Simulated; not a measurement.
**Charge state 0 of Hf_Al in AlN (F-43m)**

One charge state (0) of a substitutional impurity in AlN (F-43m), run in a cell of 54 host atoms with 1 Al taken out and 1 Hf put in.

Main program and level: unnamed code; plane-wave PAW DFT, r2SCAN; relaxation and single points of a defect supercell.

### 1. The starting structure

The cell holds 54 atoms: 26 Al, 27 N and 1 Hf. Cell: a = 9.269 Å, b = 9.269 Å, c = 9.269 Å, α = 60.0°, β = 60.0°, γ = 60.0°. It derives from AlN (space group F-43m). Nearest the centre at fractional (0.333, 0.667, 0.667): Hf35 at 0.00 Å, N34 at 1.89 Å, N30 at 1.89 Å, N18 at 1.89 Å, N36 at 1.89 Å, Al23 at 3.09 Å, Al31 at 3.09 Å, Al5 at 3.09 Å.

As a file:

```xyz
54
Lattice="0.0000 6.5542 6.5542 6.5542 0.0000 6.5542 6.5542 6.5542 0.0000" Properties=species:S:1:pos:R:3 pbc="T T T"
Al    0.0000    0.0000    0.0000
N     1.0924    1.0924    1.0924
Al    2.1847    2.1847    0.0000
N     3.2771    3.2771    1.0924
Al    4.3695    4.3695    0.0000
N     5.4618    5.4618    1.0924
Al    2.1847    0.0000    2.1847
N     3.2771    1.0924    3.2771
Al    4.3695    2.1847    2.1847
N     5.4618    3.2771    3.2771
Al    6.5542    4.3695    2.1847
N     7.6466    5.4618    3.2771
Al    4.3695    0.0000    4.3695
N     5.4618    1.0924    5.4618
Al    6.5542    2.1847    4.3695
N     7.6466    3.2771    5.4618
Al    8.7389    4.3695    4.3695
N     9.8313    5.4618    5.4618
Al    0.0000    2.1847    2.1847
N     1.0924    3.2771    3.2771
Al    2.1847    4.3695    2.1847
N     3.2771    5.4618    3.2771
Al    4.3695    6.5542    2.1847
N     5.4618    7.6466    3.2771
Al    2.1847    2.1847    4.3695
N     3.2771    3.2771    5.4618
Al    4.3695    4.3695    4.3695
N     5.4618    5.4618    5.4618
Al    6.5542    6.5542    4.3695
N     7.6466    7.6466    5.4618
Al    4.3695    2.1847    6.5542
N     5.4618    3.2771    7.6466
Al    6.5542    4.3695    6.5542
N     7.6466    5.4618    7.6466
Hf    8.7389    6.5542    6.5542
N     9.8313    7.6466    7.6466
Al    0.0000    4.3695    4.3695
N     1.0924    5.4618    5.4618
Al    2.1847    6.5542    4.3695
N     3.2771    7.6466    5.4618
Al    4.3695    8.7389    4.3695
N     5.4618    9.8313    5.4618
Al    2.1847    4.3695    6.5542
N     3.2771    5.4618    7.6466
Al    4.3695    6.5542    6.5542
N     5.4618    7.6466    7.6466
Al    6.5542    8.7389    6.5542
N     7.6466    9.8313    7.6466
Al    4.3695    4.3695    8.7389
N     5.4618    5.4618    9.8313
Al    6.5542    6.5542    8.7389
N     7.6466    7.6466    9.8313
Al    8.7389    8.7389    8.7389
N     9.8313    9.8313    9.8313
```

The host's dielectric constants go in as inputs: 4.64 for the electrons alone, 8.51 with the ions, computed on the host (DFPT, PBEsol, on the r2SCAN cell), and a cell off the functional's own equilibrium shifts the ionic part.

The cell's shortest repeat is 9.3 Å.

The total moment is held at 1 μB.

### 2. Relaxing the atoms, r2SCAN

Random displacements of about 0.05 Å break the site symmetry at the start, so that the relaxation can reach a distorted minimum if there is one. Forces are taken at one point at (¼, ¼, ¼). The electron count is odd, so at least one spin is unpaired; this run locks the moment at 1 μB.

File q0_M1.relax/input.yaml:

```yaml
crystal:
  lattice:
    - [0.0, 6.55418986, 6.55418986]
    - [6.55418986, 0.0, 6.55418986]
    - [6.55418986, 6.55418986, 0.0]
  atoms:
    - { symbol: Al, position: [0.0, 0.0, 0.0] }
    - { symbol: "N", position: [0.08333333, 0.08333333, 0.08333333] }
    - { symbol: Al, position: [0.0, 0.0, 0.33333333] }
    - { symbol: "N", position: [0.08333333, 0.08333333, 0.41666667] }
    - { symbol: Al, position: [0.0, 0.0, 0.66666667] }
    - { symbol: "N", position: [0.08333333, 0.08333333, 0.75] }
    - { symbol: Al, position: [0.0, 0.33333333, 0.0] }
    - { symbol: "N", position: [0.08333333, 0.41666667, 0.08333333] }
    - { symbol: Al, position: [0.0, 0.33333333, 0.33333333] }
    - { symbol: "N", position: [0.08333333, 0.41666667, 0.41666667] }
    - { symbol: Al, position: [0.0, 0.33333333, 0.66666667] }
    - { symbol: "N", position: [0.08333333, 0.41666667, 0.75] }
    - { symbol: Al, position: [0.0, 0.66666667, 0.0] }
    - { symbol: "N", position: [0.08333333, 0.75, 0.08333333] }
    - { symbol: Al, position: [0.0, 0.66666667, 0.33333333] }
    - { symbol: "N", position: [0.08333333, 0.75, 0.41666667] }
    - { symbol: Al, position: [0.0, 0.66666667, 0.66666667] }
    - { symbol: "N", position: [0.08333333, 0.75, 0.75] }
    - { symbol: Al, position: [0.33333333, 0.0, 0.0] }
    - { symbol: "N", position: [0.41666667, 0.08333333, 0.08333333] }
    - { symbol: Al, position: [0.33333333, 0.0, 0.33333333] }
    - { symbol: "N", position: [0.41666667, 0.08333333, 0.41666667] }
    - { symbol: Al, position: [0.33333333, 0.0, 0.66666667] }
    - { symbol: "N", position: [0.41666667, 0.08333333, 0.75] }
    - { symbol: Al, position: [0.33333333, 0.33333333, 0.0] }
    - { symbol: "N", position: [0.41666667, 0.41666667, 0.08333333] }
    - { symbol: Al, position: [0.33333333, 0.33333333, 0.33333333] }
    - { symbol: "N", position: [0.41666667, 0.41666667, 0.41666667] }
    - { symbol: Al, position: [0.33333333, 0.33333333, 0.66666667] }
    - { symbol: "N", position: [0.41666667, 0.41666667, 0.75] }
    - { symbol: Al, position: [0.33333333, 0.66666667, 0.0] }
    - { symbol: "N", position: [0.41666667, 0.75, 0.08333333] }
    - { symbol: Al, position: [0.33333333, 0.66666667, 0.33333333] }
    - { symbol: "N", position: [0.41666667, 0.75, 0.41666667] }
    - { symbol: Hf, position: [0.33333333, 0.66666667, 0.66666667] }
    - { symbol: "N", position: [0.41666667, 0.75, 0.75] }
    - { symbol: Al, position: [0.66666667, 0.0, 0.0] }
    - { symbol: "N", position: [0.75, 0.08333333, 0.08333333] }
    - { symbol: Al, position: [0.66666667, 0.0, 0.33333333] }
    - { symbol: "N", position: [0.75, 0.08333333, 0.41666667] }
    - { symbol: Al, position: [0.66666667, 0.0, 0.66666667] }
    - { symbol: "N", position: [0.75, 0.08333333, 0.75] }
    - { symbol: Al, position: [0.66666667, 0.33333333, 0.0] }
    - { symbol: "N", position: [0.75, 0.41666667, 0.08333333] }
    - { symbol: Al, position: [0.66666667, 0.33333333, 0.33333333] }
    - { symbol: "N", position: [0.75, 0.41666667, 0.41666667] }
    - { symbol: Al, position: [0.66666667, 0.33333333, 0.66666667] }
    - { symbol: "N", position: [0.75, 0.41666667, 0.75] }
    - { symbol: Al, position: [0.66666667, 0.66666667, 0.0] }
    - { symbol: "N", position: [0.75, 0.75, 0.08333333] }
    - { symbol: Al, position: [0.66666667, 0.66666667, 0.33333333] }
    - { symbol: "N", position: [0.75, 0.75, 0.41666667] }
    - { symbol: Al, position: [0.66666667, 0.66666667, 0.66666667] }
    - { symbol: "N", position: [0.75, 0.75, 0.75] }
  host:
    repeats: [3, 3, 3]
    atoms:
      - { symbol: Al, position: [0.0, 0.0, 0.0] }
      - { symbol: "N", position: [0.25, 0.25, 0.25] }
basis:
  ecutwfc: 500
  xc_grid: 2
hamiltonian:
  xc: r2scan
  pseudopotentials: { kind: paw, paw: { folder: soft_1 } }
kpoints:
  mp_grid: { grid: [1, 1, 1], shift: [0.25, 0.25, 0.25] }
magnetization:
  spin_polarized: true
  initial_magnetization: 1
  spin_locking: { lock_magnetization: hard }
scf:
  occupations: { method: fixed }
  max_iter: 60
output:
  forces: true
  charged_corrections:
    epsilon: 4.64
    static_epsilon: 8.51
    defect_position: [0.333333, 0.666667, 0.666667]
relax:
  f_tol: 0.02
  max_steps: 80
  random_displacement: { amplitude: 0.05, seed: 5150 }
checkpoint:
  write: "../q0_M1.relax.run"
  compress: false
  write_wavefunctions: true
  write_every: 100000
```

Run with:

```console
$ dft run input.yaml --threads 4 --pin off --max-ram 7536MiB --backend cpu --events-out ev --progress --plain --runs-dir out
```

Numbers of over 12 decimals in the logs are rounded to 6 here.

What it wrote:

```text
[... repeated set-up lines and file paths are left out, and long positions are rounded to six places ...]
Warning: This run holds its total moment fixed (magnetization.spin_locking.lock_magnetization: hard) and mixes its density by anderson or broyden (scf.mixing.algorithm, typed or taken by auto). [...]
Engine: dft, x86_64-unknown-linux-gnu
Pseudopotentials: kind: paw
Pseudopotential: Al, paw, valence charge 3, recommended cutoff 500 eV (meta_gga), soft_1/Al.paw
Pseudopotential: N, paw, valence charge 5, recommended cutoff 500 eV (meta_gga), soft_1/N.paw
Pseudopotential: Hf, paw, valence charge 26, recommended cutoff 500 eV (meta_gga), soft_1/Hf.paw
Functional definition: r2SCAN
  parameter k0 = 0.174
  parameter k1 = 0.065
  parameter a1 = 4.9479
  exchange = r2scan_x(k0 = k0, k1 = k1, a1 = a1)
  correlation = r2scan_c
Crystal: 54 atoms, lattice volume = 563.102 Å³
Basis set: ecut = 500 eV, 14331 PW (Γ), exchange–correlation on 144×144×144 points (8 copies of the dense FFT grid, shifted against one another)
Bands: 174, of which v1, the nominal top of the filled ones, is band 120 counted from 1 (119 counted from 0)
Symmetry: 1 space group operations
k-points: 1
Non-local potential: Al, projectors of the file, l = 0: 2, l = 1: 2, l = 2: 1
Non-local potential: N, projectors of the file, l = 0: 2, l = 1: 2, l = 2: 1
Non-local potential: Hf, projectors of the file, l = 0: 3, l = 1: 2, l = 2: 2, l = 3: 3
PAW form: soft (Blöchl's): semilocal exchange-correlation on the pseudo side does not see the compensation charge
PAW frozen core: Al, regenerated for the run's functional (the file was generated under x = pbe(κ = 0.804, μ = 0.219515), c = pbe(β = 0.066725))
PAW frozen core: N, regenerated for the run's functional (the file was generated under x = pbe(κ = 0.804, μ = 0.219515), c = pbe(β = 0.066725))
PAW frozen core: Hf, regenerated for the run's functional (the file was generated under x = pbe(κ = 0.804, μ = 0.219515), c = pbe(β = 0.066725))
PAW one-centre angular grid: Al, 302 points (default); XC on 160 Gauss nodes
PAW one-centre angular grid: N, 302 points (default); XC on 160 Gauss nodes
PAW one-centre angular grid: Hf, 974 points (default); XC on 224 Gauss nodes
Initial density: superposition of atomic densities (chi_scale 0.1, normalization cell, long waves kept (reshape's long-wave potential 0.42 eV rms))
Starting moments: Σ|m| = 1 μB on 54 of 54 sites
Initial wavefunctions: pseudopotential atomic-orbital guess
Functional: x = r2scan, c = r2scan; τ floored in thin density (d = 2e-4 eV/Å³)
SCF iter   1: F=—  HF=-40295.249116 eV  |F-HF|=—  |Δ(HF+E_count)|=         —  Δρ=7.16e-2 (↑7.16e-2 ↓6.90e-2)  dr2=1.72e2  dr2_τ=3.98e0  dr2_m=2.37e-1  M=1.000 μB ∫|m|=1.012 μB  β_m=1.20  ethr=3.10e-3  ⟨swp⟩=4.0  Hψ=1170  notcnv=0  defer=100
preconditioner: auto → Resta (q_TF=auto, 2.365 Å⁻¹)  ε∞=3.4  [insulator: Δε(μ)=0.109 eV  Ē_g=14.727 eV  n_scr=136 (ndim 8)  ℏωp=23.1 eV  f_vac=0.000  ε∞_Penn≈3.4]
spin=Collinear: Resta preconditioning applied to the charge; magnetization (m = ρ↑ − ρ↓) channel mixes plain (no charge-response kernel on spin).
SCF iter   2: F=—  HF=-40261.480393 eV  |F-HF|=—  |Δ(HF+E_count)|=    3.38e1  Δρ=3.94e-2 (↑3.81e-2 ↓3.94e-2)  dr2=5.29e1  dr2_τ=2.97e-1  dr2_m=1.57e-2  M=1.000 μB ∫|m|=1.084 μB  β_m=1.20  ethr=3.10e-3  ⟨swp⟩=3.0  Hψ=625  notcnv=0  defer=100  κ⁻¹=1.0e0(r=1)
SCF iter   3: F=—  HF=-40252.798755 eV  |F-HF|=—  |Δ(HF+E_count)|=    8.68e0  Δρ=1.89e-2 (↑1.89e-2 ↓1.78e-2)  dr2=4.31e0  dr2_τ=8.82e-2  dr2_m=1.27e-1  M=1.000 μB ∫|m|=1.121 μB  β_m=1.20  ethr=3.10e-3  ⟨swp⟩=3.5  Hψ=628  notcnv=0  defer=104  κ⁻¹=7.3e-2(r=2)
SCF iter   4: F=—  HF=-40253.699026 eV  |F-HF|=—  |Δ(HF+E_count)|=   9.00e-1  Δρ=1.29e-2 (↑1.29e-2 ↓1.28e-2)  dr2=2.19e0  dr2_τ=2.61e-2  dr2_m=1.09e-2  M=1.000 μB ∫|m|=1.132 μB  β_m=1.20  ethr=1.80e-3  ⟨swp⟩=2.0  Hψ=615  notcnv=0  defer=99  κ⁻¹=7.0e-3(r=3)
SCF iter   5: F=—  HF=-40253.485487 eV  |F-HF|=—  |Δ(HF+E_count)|=   2.14e-1  Δρ=6.06e-3 (↑5.82e-3 ↓6.06e-3)  dr2=5.18e-1  dr2_τ=5.61e-1  dr2_m=7.54e-3  M=1.000 μB ∫|m|=1.148 μB  β_m=1.20  ethr=9.16e-4  ⟨swp⟩=3.0  Hψ=501  notcnv=0  defer=105  κ⁻¹=4.4e-3(r=4)
SCF iter   6: F=—  HF=-40253.927215 eV  |F-HF|=—  |Δ(HF+E_count)|=   4.42e-1  Δρ=2.52e-3 (↑2.15e-3 ↓2.52e-3)  dr2=8.87e-2  dr2_τ=1.22e-3  dr2_m=2.87e-3  M=1.000 μB ∫|m|=1.120 μB  β_m=1.20  ethr=2.17e-4  ⟨swp⟩=2.0  Hψ=496  notcnv=0  defer=105  κ⁻¹=4.0e-3(r=5)
SCF iter   7: F=—  HF=-40253.959633 eV  |F-HF|=—  |Δ(HF+E_count)|=   3.24e-2  Δρ=1.31e-3 (↑1.31e-3 ↓1.16e-3)  dr2=4.03e-2  dr2_τ=2.71e-4  dr2_m=8.82e-4  M=1.000 μB ∫|m|=1.114 μB  β_m=1.20  ethr=3.71e-5  ⟨swp⟩=2.0  Hψ=607  notcnv=0  defer=105  κ⁻¹=1.6e-4(r=6)
SCF iter   8: F=—  HF=-40253.956713 eV  |F-HF|=—  |Δ(HF+E_count)|=   2.92e-3  Δρ=8.15e-4 (↑8.15e-4 ↓7.20e-4)  dr2=1.56e-2  dr2_τ=1.12e-4  dr2_m=1.15e-4  M=1.000 μB ∫|m|=1.124 μB  β_m=1.20  ethr=1.68e-5  ⟨swp⟩=3.5  Hψ=495  notcnv=0  defer=105  κ⁻¹=6.2e-5(r=7)
SCF iter   9: F=—  HF=-40253.956119 eV  |F-HF|=—  |Δ(HF+E_count)|=   5.93e-4  Δρ=3.35e-4 (↑3.35e-4 ↓3.26e-4)  dr2=1.35e-3  dr2_τ=2.27e-5  dr2_m=4.88e-5  M=1.000 μB ∫|m|=1.125 μB  β_m=1.20  ethr=6.51e-6  ⟨swp⟩=3.0  Hψ=497  notcnv=0  defer=105  κ⁻¹=5.8e-6(r=8)
[...]
relax step   2: F+E_penalty+E_count = -40256.09763745 eV  Δ(F+E_penalty+E_count) = -2.141e0 eV  max|allowed force component| = 1.165e0 eV/Å  Δτ_max = 0.1472 Å  (8 SCF iters, dr2 threshold 1.00e-4 eV, accepted)
relax step   3: F+E_penalty+E_count = -40256.33188297 eV  Δ(F+E_penalty+E_count) = -2.342e-1 eV  max|allowed force component| = 8.759e-1 eV/Å  Δτ_max = 0.0795 Å  (7 SCF iters, dr2 threshold 8.48e-5 eV, accepted)
relax step   4: F+E_penalty+E_count = -40256.55691135 eV  Δ(F+E_penalty+E_count) = -2.250e-1 eV  max|allowed force component| = 1.679e-1 eV/Å  Δτ_max = 0.0550 Å  (7 SCF iters, dr2 threshold 4.79e-5 eV, accepted)
relax step   5: F+E_penalty+E_count = -40256.56859109 eV  Δ(F+E_penalty+E_count) = -1.168e-2 eV  max|allowed force component| = 4.322e-2 eV/Å  Δτ_max = 0.0108 Å  (7 SCF iters, dr2 threshold 1.76e-6 eV, accepted)
[...]
relax step   6: F+E_penalty+E_count = -40256.56927498 eV  Δ(F+E_penalty+E_count) = -6.839e-4 eV  max|allowed force component| = 1.705e-2 eV/Å  Δτ_max = 0.0028 Å  (7 SCF iters, accepted)
NSCF: frozen V_eff on 1 k-points
the band table was solved once a step of the walk had ended and its energy, with any forces and stress, was formed, with the checks that follow a solve (1969 applications of the Hamiltonian). They found nothing against the state; [...]
iter 1 solved again at ethr=2.22e-11 eV; its pass at ethr=3.10e-3 eV (dr2=5.31e-8 eV) is discarded
SCF iter   1: F=—  HF=-40256.569275 eV  |F-HF|=—  |Δ(HF+E_count)|=         —  Δρ=1.91e-6 (↑1.87e-6 ↓1.91e-6)  dr2=5.32e-8  dr2_τ=4.91e-10  dr2_m=2.52e-10  M=1.000 μB ∫|m|=1.089 μB  β_m=1.20  ethr=2.22e-11  ⟨swp⟩=1.0  Hψ=974  notcnv=0
SCF iter   2: F=-40256.569275 eV  HF=-40256.569275 eV  |F-HF|=1.53e-8  |Δ(HF+E_count)|=   1.71e-8  Δρ=1.45e-6 (↑1.45e-6 ↓1.45e-6)  dr2=3.10e-8  dr2_τ=2.68e-10  dr2_m=8.20e-12  M=1.000 μB ∫|m|=1.089 μB  ethr=2.22e-11  ⟨swp⟩=3.0  Hψ=641  notcnv=0
SCF 7 converged in 2 iterations: F = -40256.569275 eV  dr2 = 3.10e-8
NSCF: frozen V_eff on 1 k-points
the band table was solved once a step of the walk had ended and its energy, with any forces and stress, was formed, with the checks that follow a solve (1345 applications of the Hamiltonian). They found nothing against the state; [...]
SCF converged after 2 iterations
Stability not checked: this state was not tested for a lower state beside it, because the mixer in use, unlike msr1, does not test its closes by its own steps (another_mixer; see scf.mixing.algorithm and scf.lower_state_search)
Magnetization: 1.0000 μB (120.0000 up, 119.0000 down)
Absolute magnetization: 1.0897 μB (∫|ρ↑−ρ↓|, with the PAW one-centre terms)
Spin contamination: 0.0033 ħ² per cell (⟨S²⟩ above its minimum at these occupations)
Per-site moments (μB) at R_I (Å): [(9.661696435125111e-5, 0.778563), (0.00250525, 0.779746), (0.000164311, 0.779101), [... 51 left out ...]
Free energy (F): -40256.569275 eV
Harris-Foulkes:  -40256.569275 eV  (|F-HF|=1.53e-8)
Internal energy: -40256.569275 eV  (E = F + TS)
E sigma→0 (E₀):  -40256.569275 eV
Fermi energy:    10.896278 (↑ 10.896278, ↓ 7.193042) eV
--- Per-component energies (eV) ---
  E_band       = 165.330102
  E_kinetic    = 4667.281719
  E_local      = -15848.684358  (includes V_loc(G=0)·N_el)
  E_nonlocal   = 1227.280712
  E_hartree    = 7054.644054
  E_xc         = -2821.122802
  E_vxc        = -3437.692134  (∫ρ·V_xc dr)
  E_paw        = -23585.908461  (= ΣΔE_a)
  E_vpaw       = -734.664135  (= ΣTr[D̂ρ^β])
  E_aug_tail   = -0.000066  (compensation charges beyond the density's cutoff)
  E_vtau       = 182.520244  (kinetic-family band-sum trace: ∫τ·v_τ [+ j·A + Jᵃ·Aᵃ] dr)
  E_ewald      = -10948.020567
  E_core_change = -2.039506  (= ΣΔE_core)
  E_smearing   = -0.000000  (= −TS)
  E_closure    = -0.000000  (closes the sum)
  Σ components = -40256.569275   (vs F -40256.569275, Δ=0.00e0)
--- Forces (eV/Å), atoms counted from 1 ---
  atom   1  Al     0.00222585    -0.00080608    -0.00195392
  atom   2  N      0.00263489    -0.00127252    -0.00034045
  [... 2 atoms left out ...]
  atom   5  Al     0.00348509    -0.00219459    -0.00026446
  [... 7 atoms left out ...]
  atom  13  Al    -0.00014176    -0.00208935     0.00202906
  [... 4 atoms left out ...]
  atom  18  N     -0.00166643     0.00308284    -0.00824427
  [... 4 atoms left out ...]
  atom  23  Al    -0.00155734     0.00057498     0.00686769
  [... 6 atoms left out ...]
  atom  30  N     -0.00380996    -0.00136464    -0.00429246
  atom  31  Al    -0.00291893     0.00295735     0.00020106
  [... 2 atoms left out ...]
  atom  34  N      0.00551926     0.00375728    -0.00828018
  atom  35  Hf    -0.00292308     0.00150357     0.01703922
  atom  36  N     -0.00469749    -0.00324002    -0.00562689
  [... 16 atoms left out ...]
  atom  53  Al    -0.00179185     0.00300702    -0.00160366
  [... 1 atom left out ...]
  max |Σ_I F_I| component: 4.89e-3 eV/Å
--- Band table (eV) ---
  k-point 0 ↑: bands = ["-53.9685", "-22.2941", "-22.2839", "-22.1393", [... 166 left out ...] "18.6802", "18.7120", "18.8511", "18.9545"]
  k-point 0 ↓: bands = ["-53.8971", "-22.2325", "-22.2307", "-21.9654", [... 166 left out ...] "18.6960", "18.7352", "18.9256", "19.0490"]
--- Relaxed structure (6 steps of the walk, 6 accepted, 0 SCFs on fresh bases) ---
  F+E_penalty+E_count = -40256.56927498 eV   max|allowed force component| = 1.705e-2 eV/Å
  atoms:
    - { symbol: Al, position: [-0.000562, 5.2506176434703234e-5, -3.013004793403994e-5] }
    - { symbol: N, position: [0.083462, 0.083473, 0.083382] }
    [... 2 atoms left out ...]
    - { symbol: Al, position: [-0.005678, 0.004778, 0.666924] }
    [... 7 atoms left out ...]
    - { symbol: Al, position: [-0.005687, 0.667053, 0.004660] }
    [... 4 atoms left out ...]
    - { symbol: N, position: [0.067614, 0.755272, 0.755027] }
    [... 4 atoms left out ...]
    - { symbol: Al, position: [0.332160, 0.005322, 0.666943] }
    [... 6 atoms left out ...]
    - { symbol: N, position: [0.418433, 0.396122, 0.760245] }
    - { symbol: Al, position: [0.332200, 0.666962, 0.005312] }
    [... 2 atoms left out ...]
    - { symbol: N, position: [0.418371, 0.760279, 0.396110] }
    - { symbol: Hf, position: [0.344088, 0.662601, 0.662740] }
    - { symbol: N, position: [0.417685, 0.759217, 0.759187] }
    [... 16 atoms left out ...]
    - { symbol: Al, position: [0.667492, 0.662323, 0.662149] }
    [... 1 atom left out ...]
```

It took 2.2 min on 4 threads of Intel Xeon Platinum 8259CL at 2.50GHz (Skylake/Cascade Lake), shared host; peak memory 2 GiB.

Relaxation path:

```csv
step,energy less that of the first step (eV),largest force component (eV/Å)
1,0.0000,5.0078
2,-2.1410,1.1646
3,-2.3753,0.8759
4,-2.6003,0.1679
5,-2.6120,0.0432
6,-2.6127,0.0171
```

The atoms that moved most (Å, from the sites as typed, ahead of the random displacement):

| atom | dx | dy | dz | length |
| --- | --- | --- | --- | --- |
| N30 | -0.068 | 0.079 | -0.123 | 0.161 |
| N34 | -0.068 | -0.123 | 0.078 | 0.161 |
| N36 | 0.120 | 0.067 | 0.067 | 0.153 |
| N18 | 0.067 | -0.070 | -0.069 | 0.119 |
| Hf35 | -0.053 | 0.045 | 0.044 | 0.082 |
| Al53 | -0.059 | -0.024 | -0.023 | 0.067 |
| Al47 | 0.020 | -0.020 | 0.055 | 0.062 |
| Al51 | 0.021 | 0.054 | -0.021 | 0.062 |

The largest force component ends at 0.0171 eV/Å, within the tolerance of 0.02 eV/Å. The energy fell by 2.61 eV, counted from the randomly displaced start.

Neighbours of Hf35 at the end:

| atom | distance (Å) |
| --- | --- |
| N30 | 2.020 |
| N34 | 2.021 |
| N36 | 2.022 |
| N18 | 2.092 |
| Al47 | 2.992 |
| Al51 | 2.992 |
| Al53 | 2.994 |
| Al29 | 3.135 |
| Al33 | 3.136 |
| Al25 | 3.142 |
| Al31 | 3.142 |
| Al23 | 3.142 |
| Al21 | 3.142 |

[end of part 1 of 2]

[Logs are printed without paths, hosts, clocks, repeated set-up lines and the standing remarks that a program may print on its own settings, such as how far it seeks lower states.]

[Hosts, paths, dates, database ids (printed as entryN), source tags and the programs' standing remarks are cut or masked in the printed files.]

[A defect's name tells the site on which it was built; relaxed atoms can leave that site.]

[For some hosts the program warned that the k-mesh of the response run may be too coarse for force constants and the static dielectric constant; such warnings are not shown here.]
